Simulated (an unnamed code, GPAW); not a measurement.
# Optical response of a layer of GeBr2 (model structure), part 2 of 2

A sheet has no bulk dielectric constant, so the results for GeBr2 (model structure) are given per area. The cell was made here by substitution or stacking, whether or not such a phase is known. The cell is first relaxed with the unnamed code.

GPAW 26.7.0; DFT, RPBE, plane-wave PAW (GPAW data sets), scalar-relativistic, RPA, optical limit.

So far: Set-up; Relaxation.

## Step 3: Ground state

First the ground state: is it a metal or has it a gap?

This step: DFT, RPBE, plane-wave PAW (GPAW data sets), scalar-relativistic, ground state (GPAW 26.7.0).

The cell differs from the one that the last finished run ended in (c 30.007 → 19.395 Å).

File gs.py:

```python
from ase import Atoms
from ase.dft.bandgap import bandgap
from gpaw import GPAW, PW, FermiDirac

atoms = Atoms(['Br', 'Br', 'Ge'],
              cell=[[4.145635358615, 0.000000003217, 0.000000000000],
                    [-2.072817682093, 3.590225533779, 0.000000000000],
                    [0.000000000000, 0.000000000000, 19.395000000000]],
              scaled_positions=[[0.000000000000, 0.000000000000, 0.582801877300],
                                [0.666666666667, 0.333333333333, 0.417198122700],
                                [0.333333333333, 0.666666666667, 0.500000000000]],
              pbc=[True, True, False])
atoms.calc = GPAW(mode=PW(500), xc='RPBE', kpts={'size': (6, 6, 1), 'gamma': True},
                  occupations=FermiDirac(0.05), maxiter=150, txt='gs.txt')
print('energy (eV)', atoms.get_potential_energy())
print('Fermi level (eV)', atoms.calc.get_fermi_level())
print('valence electrons', atoms.calc.get_number_of_electrons())
print('gap (eV)', bandgap(atoms.calc, output=None)[0])
print('direct gap (eV)', bandgap(atoms.calc, direct=True, output=None)[0])
atoms.calc.write('gs.gpw')
```

The run is started by

```bash
OMP_NUM_THREADS=1 python gs.py
```

Numbers of over 12 decimals in the logs are rounded to 6 here.

Output:

```text
__  _  _
 | _ |_)|_||  |
 |__||  | ||/\| - 26.7.0

Versions:
  Python: 3.12.14
  ASE:    3.29.0
  Numpy:  2.5.5
  Scipy:  1.18.1
  Libxc:  7.0.0

Input parameters:
  mode=PW(ecut=500.0),
  kpts=MonkhorstPack(size=(6, 6, 1), gamma=True),
  maxiter=150,
  occupations=Occupations(name='fermi-dirac', width=0.05, fixmagmom=False),
  xc=XC(name='RPBE')

Diagonalizing LCAO Hamiltonian
Converting LCAO to pw mode

       Br
         Ge

             Br

Atoms  # Å, Bohr magnetons
|   | symbol |         x |        y |         z |    initial magnetic moments |
| 0 |     Br |  0.000000 | 0.000000 | 11.303442 | ( 0.0000,  0.0000,  0.0000) |
| 1 |     Br |  2.072818 | 1.196742 |  8.091558 | ( 0.0000,  0.0000,  0.0000) |
| 2 |     Ge | -0.000000 | 2.393484 |  9.697500 | ( 0.0000,  0.0000,  0.0000) |

Unit cell  # Å
| periodic |         x |        y |         z |   lengths |     angles |
|      yes |  4.145635 | 0.000000 |  0.000000 |  4.145635 |  90.000000 |
|      yes | -2.072818 | 3.590226 |  0.000000 |  4.145635 |  90.000000 |
|       no |  0.000000 | 0.000000 | 19.395000 | 19.395000 | 120.000000 |

Number of symmetries: 6
Symmetry operations  # r_c * U_cc + t_c -> r_c
|   | kind |            matrix            |
| 0 |  σ   |  1, 1, 0,  0,-1, 0,  0, 0, 1 |
| 1 |  E   |  1, 0, 0,  0, 1, 0,  0, 0, 1 |
| 2 |  C3  |  0, 1, 0, -1,-1, 0,  0, 0, 1 |
| 3 |  σ   |  0,-1, 0, -1, 0, 0,  0, 0, 1 |
| 4 |  σ   | -1, 0, 0,  1, 1, 0,  0, 0, 1 |
| 5 |  C3  | -1,-1, 0,  1, 0, 0,  0, 0, 1 |

BZ-sampling:
  Number of BZ points: 36
  Number of IBZ points: 7

  Monkhorst-Pack size: [6, 6, 1]
  Monkhorst-Pack shift: [0.083333, 0.083333, 0.0]

K-points  # in reciprocal-cell coordinates
|   |                                coordinates |     weight |
| 0 | (  0.00000000,   0.00000000,   0.00000000) | 0.02777778 |
| 1 | (  0.16666667,   0.00000000,   0.00000000) | 0.16666667 |
| 2 | (  0.33333333,  -0.16666667,   0.00000000) | 0.16666667 |
| 3 | (  0.33333333,   0.00000000,   0.00000000) | 0.16666667 |
| 4 | (  0.33333333,   0.33333333,   0.00000000) | 0.05555556 |
| 5 | (  0.50000000,   0.33333333,   0.00000000) | 0.33333333 |
| 6 | (  0.50000000,   0.50000000,   0.00000000) | 0.08333333 |

Plane wave coefficients: 7375
Cutoff: 500.0 eV

Spin-components: 1 (collinear spins)
Bands:           12
Projectors:      15
Spin-degeneracy: 2
Datatype:        complex128

Parallelization:
  kpt:    1
  domain: 1
  band:   1

Density:
  Valence electrons: 18.0
  Components: 1
  Grid points: [ 24  24 105]
  Charge: 0.0  # |e|

Potential:
  Grid points: [ 24  24 105]

species:
  Br:
    name:    Bromine
    id:
    Z:       35.0
    valence: 7
    core:    28
    charge:  0.0  # [|e|]
    compensation charges:
      type: gauss
      rc: 0.35  # [Å]
      lmax: 2
    cutoffs:
      filter: 1.98  # [Å]
      core: 2.38  # [Å]
    projectors
    | kind |    occ | energy [eV] | rcut [Å] |
    |   4s |  2.000 |     -20.068 |    1.111 |
    |   4p |  5.000 |      -7.830 |    1.111 |
    |    s |        |       7.144 |    1.111 |
    |    p |        |      19.381 |    1.111 |
    |    d |        |       0.000 |    1.111 |

    Using partial waves for Br as LCAO basis

  Ge:
    name:    Germanium
    id:
    Z:       32.0
    valence: 4
    core:    28
    charge:  0.0  # [|e|]
    compensation charges:
      type: gauss
      rc: 0.32  # [Å]
      lmax: 2
    cutoffs:
      filter: 1.77  # [Å]
      core: 3.42  # [Å]
    projectors
    | kind |    occ | energy [eV] | rcut [Å] |
    |   4s |  2.000 |     -11.662 |    1.005 |
    |   4p |  2.000 |      -3.859 |    1.005 |
    |    s |        |      15.549 |    1.005 |
    |    p |        |      23.352 |    1.005 |
    |    d |        |       0.000 |    1.005 |

    Using partial waves for Ge as LCAO basis

Reference energy: -198921.241446  # eV

eigensolver:
  PPCG
  Converge bands: occupied
  niter=2

density mixing:
  MSR1-Mixer
  Pratt-step length: 0.05
  Maximum mixing coefficient: 0.75
  Old densities: 10
  SVD Regularization: 0.005
  Good broyden scale: 1.0
  Trust region scale: 1.0
  Backstep threshold: 4.0
  History deletion threshold: 6.0
  Fourier metric: weight=20.0, sigma=0.015

occupation numbers:
  Fermi-Dirac:
    width: 0.0500  # eV

poisson solver:
  ecut: 4000.0  # eV

xc functional:
  name: RPBE with 2 nearest neighbor stencil

convergence criteria:
- Maximum [total energy] change in last 3 cyles: 0.0005 eV / valence electron
- Maximum integral of absolute [dens]ity change: 0.0001 electrons / valence electron
- Maximum integral of absolute [eigenst]ate change: 4e-08 eV^2 / valence electron
maximum number of iterations: 150

SCF iterations
|iter     |      energy | eigst |  dens |
|iter:   1||   -9.048761 | -0.81 |       |
|iter:   2||   -8.970921 | -2.55 | -1.13 |
|iter:   3||   -8.761604 | -2.15 | -1.18 |
|iter:   4||   -8.769264 | -3.61 | -1.72 |
|iter:   5||   -8.772666 | -4.11 | -2.05 |
|iter:   6||   -8.772732c| -5.37 | -3.05 |
|iter:   7||   -8.772740c| -6.29 | -3.46 |
|iter:   8||   -8.772741c| -7.14 | -3.91 |
|iter:   9||   -8.772741c| -8.14c| -4.50c|

Converged in 9 steps
Energy contributions relative to reference atoms: (reference = -198921.241446)

Energy contributions:
  Kinetic:          10.322034
  Coulomb:         -12.041626
  Zero:             -0.030220
  External:          0.000000
  Xc:               -7.022928
  Entropy:          -0.000000
  Spinorbit:         0.000000
  ----------------------------
  Free energy:      -8.772741
  Extrapolated:     -8.772741

dipole moment: (-8.842337, -13.954212, 0.000571)  # |e|*Ang

Fermi level: -2.651
Eigenvalues  # (at kpt = [0.000, 0.000, 0.000])
| band index |      eig [eV] | occ [0-2] |
|          0 |       -18.056 |     2.000 |
|          1 |       -17.590 |     2.000 |
|          2 |       -10.445 |     2.000 |
|          3 |        -5.342 |     2.000 |
|          4 |        -5.299 |     2.000 |
|          5 |        -5.299 |     2.000 |
|          6 |        -5.169 |     2.000 |
|          7 |        -5.169 |     2.000 |
|          8 |        -4.550 |     2.000 |
|          9 |        -1.629 |     0.000 |
|         10 |        -0.503 |     0.000 |
|         11 |        -0.503 |     0.000 |

Gap: 2.430 eV
Transition (v -> c):
  (s=0, k=2, n=8, [0.33, -0.17, 0.00]) -> (s=0, k=0, n=9, [0.00, 0.00, 0.00])
Direct/indirect transitions are different
Direct gap: 2.921 eV
Transition at: (s=0, k=0, n=8, [0.00, 0.00, 0.00])
vacuum-level: 2.624  # V

--- standard output ---
energy (eV) -8.772741
Fermi level (eV) -2.650672
valence electrons 18.0
gap (eV) 2.429747
direct gap (eV) 2.920578
```

This step gave:

| Property | Result |
| --- | --- |
| energy | -8.773 eV |
| Fermi energy | -2.651 eV |
| gap on the k-mesh | 2.430 eV |
| direct gap on the mesh | 2.921 eV |
| electrons | 18 |

There is a gap, 2.43 eV on this mesh (points off the mesh can give less), so no carriers' term is needed.

## Step 4: Bands for the response

The response needs many more empty bands than the density does.

This step: DFT, RPBE, plane-wave PAW (GPAW data sets), scalar-relativistic, bands at fixed density (GPAW 26.7.0).

File nscf.py:

```python
from ase.dft.bandgap import bandgap
from gpaw import GPAW, FermiDirac

calc = GPAW('gs.gpw').fixed_density(kpts={'size': (18, 18, 1), 'gamma': True}, nbands=59, convergence={'bands': 53},
                                    occupations=FermiDirac(0.001), txt='nscf.txt')
print('gap (eV)', bandgap(calc, output=None)[0])
print('direct gap (eV)', bandgap(calc, direct=True, output=None)[0])
print('top band over the Fermi level (eV)', min(calc.get_eigenvalues(kpt=k)[52] for k in range(len(calc.get_ibz_k_points()))) - calc.get_fermi_level())
calc.write('full.gpw', mode='all')
```

The run is started by

```bash
OMP_NUM_THREADS=1 python nscf.py
```

Output:

```text
Diagonalizing LCAO Hamiltonian
Converting LCAO to pw mode
convergence criteria:
- Maximum integral of absolute [eigenst]ate change: 4e-08 eV^2 / valence electron
maximum number of iterations: 150

SCF iterations
|iter     |      energy | eigst |  dens |
|iter:   1||             | +3.78 |       |
|iter:   2||             | +2.36 |       |
|iter:   3||             | +1.30 |       |
|iter:   4||             | +0.03 |       |
|iter:   5||             | -1.08 |       |
|iter:   6||             | -1.94 |       |
|iter:   7||             | -2.71 |       |
|iter:   8||             | -3.41 |       |
|iter:   9||             | -4.13 |       |
|iter:  10||             | -4.79 |       |
|iter:  11||             | -5.44 |       |
|iter:  12||             | -6.06 |       |
|iter:  13||             | -6.67 |       |
|iter:  14||             | -7.22 |       |
|iter:  15||             | -7.66c|       |
SCF steps: 15
  __  _  _
 | _ |_)|_||  |
 |__||  | ||/\| - 26.7.0

Versions:
  Python: 3.12.14
  ASE:    3.29.0
  Numpy:  2.5.5
  Scipy:  1.18.1
  Libxc:  7.0.0

Input parameters:
  mode=PW(ecut=500.0),
  convergence={'bands': 53},
  gpts=array([ 24,  24, 105]),
  kpts=MonkhorstPack(size=(18, 18, 1), gamma=True),
  maxiter=150,
  nbands=59,
  occupations=Occupations(name='fermi-dirac', width=0.001, fixmagmom=False),
  parallel={},
  xc=XC(name='RPBE')

--- standard output ---
gap (eV) 2.429747
direct gap (eV) 2.906401
top band over the Fermi level (eV) 17.511258
```

This step gave:

```
direct gap on the mesh : 2.906 eV
```

## Step 5: Dielectric function, RPA

Transitions between filled and empty bands, summed over the zone, give the optical response, so mesh, band count and broadening shape it.

The induced potential is part of this response.

This step: DFT, RPBE, plane-wave PAW (GPAW data sets), scalar-relativistic, RPA, optical limit (GPAW 26.7.0).

File df.py:

```python
from gpaw.response.df import DielectricFunction

df = DielectricFunction('full.gpw', frequencies={'type': 'nonlinear', 'domega0': 0.03, 'omega2': 8},
                        ecut=50,
                        eta=0.1,
                        nbands=53,
                        truncation='2D',
                        txt='df.txt')
for direction in ['x', 'z']:
    df.get_polarizability(xc='RPA', direction=direction, filename=f'df_{direction}.csv')
```

The run is started by

```bash
OMP_NUM_THREADS=1 python df.py
```

Output:

```text
Using integrator: PointIntegrator
NonLinearFrequencyDescriptor(from 0.000 to 34.562 eV, 414 points)
Nonperiodic BCs:  [False False  True]
Using integrator: PointIntegrator
NonLinearFrequencyDescriptor(from 0.000 to 34.562 eV, 414 points)
Nonperiodic BCs:  [False False  True]

Calculating chi0 body with:
    Ground state adapter containing:
    Number of spins: 1
    Number of kpoints: 324
    Number of irreducible kpoints: 37
    Number of completely occupied states: 9
    Number of partially occupied states: 9

    Linear response parametrization:
    q_c: [0.0, 0.0, 0.0]
    Number of frequency points: 414
    Planewave cutoff: 50.0
    Number of bands: 53
    Number of planewaves: 245
    Broadening (eta): 0.1

Integrating chi0 body.

Symmetries of q_c:
    Direct symmetries (Uq -> q): 6
    Indirect symmetries (TUq -> q): 6
In total 12 allowed symmetries.

37 groups of equivalent kpoints. 88.580247% reduction.

Integral kind: spectral function

Calculating chi0 optical extensions with:
    Ground state adapter containing:
    Number of spins: 1
    Number of kpoints: 324
    Number of irreducible kpoints: 37
    Number of completely occupied states: 9
    Number of partially occupied states: 9

    Linear response parametrization:
    Number of frequency points: 414
    Planewave cutoff: 50.0
    Number of bands: 53
    Number of planewaves: 245
    Broadening (eta): 0.1
Integrating chi0 head and wings.

Symmetries of q_c:
    Direct symmetries (Uq -> q): 6
    Indirect symmetries (TUq -> q): 6
In total 12 allowed symmetries.

37 groups of equivalent kpoints. 88.580247% reduction.

Integral kind: spectral function wings
```

Read-outs, printed or worked out from the files:

| Property | Result |
| --- | --- |
| static polarisability along x | 2.348 Å |
| strongest absorbance peak | 4.591 eV |
| peak absorbance | 19.26 % |

Some rows of df_x.csv (energy; Re and Im without local fields; Re and Im with them):

```text
0.000000, 2.773434, -0.000000, 2.348088, 0.000000
0.460735, 2.800369, 0.011863, 2.369938, 0.009617
0.943989, 2.891118, 0.026348, 2.443380, 0.021280
1.451455, 3.073929, 0.047379, 2.590474, 0.037964
1.984998, 3.415168, 0.085291, 2.861893, 0.067280
2.546682, 4.111138, 0.183898, 3.402063, 0.140007
3.138794, 5.751136, 1.186565, 4.640493, 0.813743
3.763875, 6.191270, 6.025578, 5.497064, 4.103110
4.424758, 0.908893, 7.842455, 2.180683, 7.957569
5.124608, -1.369978, 3.998149, -1.928358, 3.462943
5.866977, -3.147063, 2.631582, -2.401693, 3.443614
6.655862, -1.182815, 0.412700, -1.420601, 0.382316
7.495775, -0.117714, 0.694526, -0.408097, 0.491050
8.391833, 0.356609, 0.651654, -0.058025, 0.403621
9.349861, 0.177829, 1.877287, 0.131698, 0.995425
10.376517, -0.765466, 1.348879, -0.440822, 0.946531
11.479449, -0.646900, 1.049537, -0.200671, 0.668125
12.667487, -0.786421, 0.701366, -0.700033, 0.801997
13.950874, -0.610614, 0.599724, -0.394725, 0.512993
15.341572, -0.532970, 0.423019, -0.376697, 0.369567
16.853625, -0.446998, 0.365891, -0.303024, 0.268540
```

The absorbance of the free sheet, E ∥ x has structure finer than the step of the table below, so its rows give means over 0.5 eV, whole bins alone (the curve runs from 0 to 17.5 eV). Peaks (eV: height): 4.61: 19.2, 9.68: 7.18, 12.34: 9.02.

Values under the direct gap are tails of Lorentzian lines. Absorbance of the free sheet, E ∥ x against photon energy; means over each step:

```tsv
photon energy (eV)	absorbance of the free sheet, E ∥ x (%)
0.5	0.00366
1.0	0.0150
1.5	0.0392
2.0	0.0897
2.5	0.219
3.0	1.03
3.5	4.73
4.0	11.6
4.5	18.0
5.0	12.6
5.5	10.4
6.0	7.71
6.5	2.03
7.0	1.31
7.5	2.15
8.0	2.52
8.5	2.48
9.0	4.72
9.5	6.43
10.0	6.64
10.5	5.58
11.0	4.46
11.5	4.65
12.0	5.93
12.5	7.56
13.0	4.79
13.5	4.09
14.0	4.29
14.5	3.69
15.0	3.54
15.5	3.40
16.0	3.42
16.5	3.09
17.0	2.78
```

The Im polarisability per area has structure finer than the step of the table below, so its rows give means over 0.5 eV, whole bins alone (the curve runs from 0 to 17.5 eV). Peaks (eV: height): E ∥ x 4.56: 8.27; E ∥ z 8.15: 0.501, 12.10: 0.389, 16.85: 0.822.

Values under the direct gap are tails of Lorentzian lines. Table of Im polarisability per area by photon energy; means over each step:

```tsv
photon energy (eV)	E ∥ x (Å)	E ∥ z (Å)
0.5	0.0106	2.0e-4
1.0	0.0230	4.1e-4
1.5	0.0404	6.5e-4
2.0	0.0696	9.5e-4
2.5	0.136	0.00157
3.0	0.537	0.00584
3.5	2.22	0.00598
4.0	5.21	0.00777
4.5	7.74	0.0129
5.0	4.62	0.0211
5.5	3.34	0.0197
6.0	2.25	0.0145
6.5	0.504	0.0341
7.0	0.298	0.0266
7.5	0.460	0.0633
8.0	0.508	0.315
8.5	0.468	0.383
9.0	0.863	0.173
9.5	1.14	0.199
10.0	1.12	0.167
10.5	0.886	0.137
11.0	0.668	0.173
11.5	0.667	0.260
12.0	0.826	0.341
12.5	1.03	0.207
13.0	0.609	0.234
13.5	0.497	0.368
14.0	0.503	0.412
14.5	0.416	0.401
15.0	0.385	0.378
15.5	0.357	0.425
16.0	0.347	0.579
16.5	0.304	0.698
17.0	0.264	0.761
```

The Re polarisability per area by photon energy:

```tsv
photon energy (eV)	E ∥ x (Å)	E ∥ z (Å)
0.0	2.35	0.362
0.5	2.37	0.363
1.0	2.46	0.365
1.5	2.61	0.367
2.0	2.87	0.371
2.5	3.34	0.377
3.0	4.35	0.384
3.5	5.89	0.388
4.0	4.97	0.399
4.5	1.44	0.411
5.0	-2.62	0.417
5.5	-1.61	0.423
6.0	-3.37	0.449
6.5	-1.71	0.487
7.0	-0.865	0.512
7.5	-0.408	0.602
8.0	-0.321	0.771
8.5	0.0704	0.261
9.0	0.354	0.377
9.5	0.116	0.378
10.0	-0.209	0.354
10.5	-0.447	0.431
11.0	-0.343	0.510
11.5	-0.200	0.508
12.0	-0.0480	0.469
12.5	-0.633	0.386
13.0	-0.582	0.538
13.5	-0.475	0.530
14.0	-0.408	0.460
14.5	-0.428	0.425
15.0	-0.361	0.449
15.5	-0.355	0.554
16.0	-0.319	0.569
16.5	-0.342	0.475
17.0	-0.296	0.266
```

## Step 6: Summary of results

```
static polarisability along x : 2.35 Å
strongest absorbance peak     : 4.59 eV
peak absorbance               : 19.3 %
```

At this level (RPBE, RPA) the GeBr2 sheet has a static in-plane polarisability of 2.35 Å and absorbs 0.1 % of green light at normal incidence. In the base run the highest peak of the absorbance is 19.3 % of normally incident light, at 4.59 eV (E ∥ x, up to 17 eV). On the mesh the gap is 2.43 eV and the least direct gap 2.91 eV, so on this mesh the band edges lie at different points. Excitons and phonon-assisted transitions are missing; RPBE gaps are as a rule too small, which pulls the onset down and the polarisability up. The sum runs over mesh points, so small or evenly spaced maxima can still be ripples of the mesh. The curves end at 17 eV, about where the summed bands run out. GPAW gives the polarisability directly, with the Coulomb interaction cut off across the sheet.

[Machine, clock and banner lines and Python warnings are left out of the logs.]

[Logs are printed without paths, hosts, clocks, repeated set-up lines and the standing remarks that a program may print on its own settings, such as how far it seeks lower states.]

[Hosts, paths, dates, database ids (printed as entryN), source tags and the programs' standing remarks are cut or masked in the printed files.]
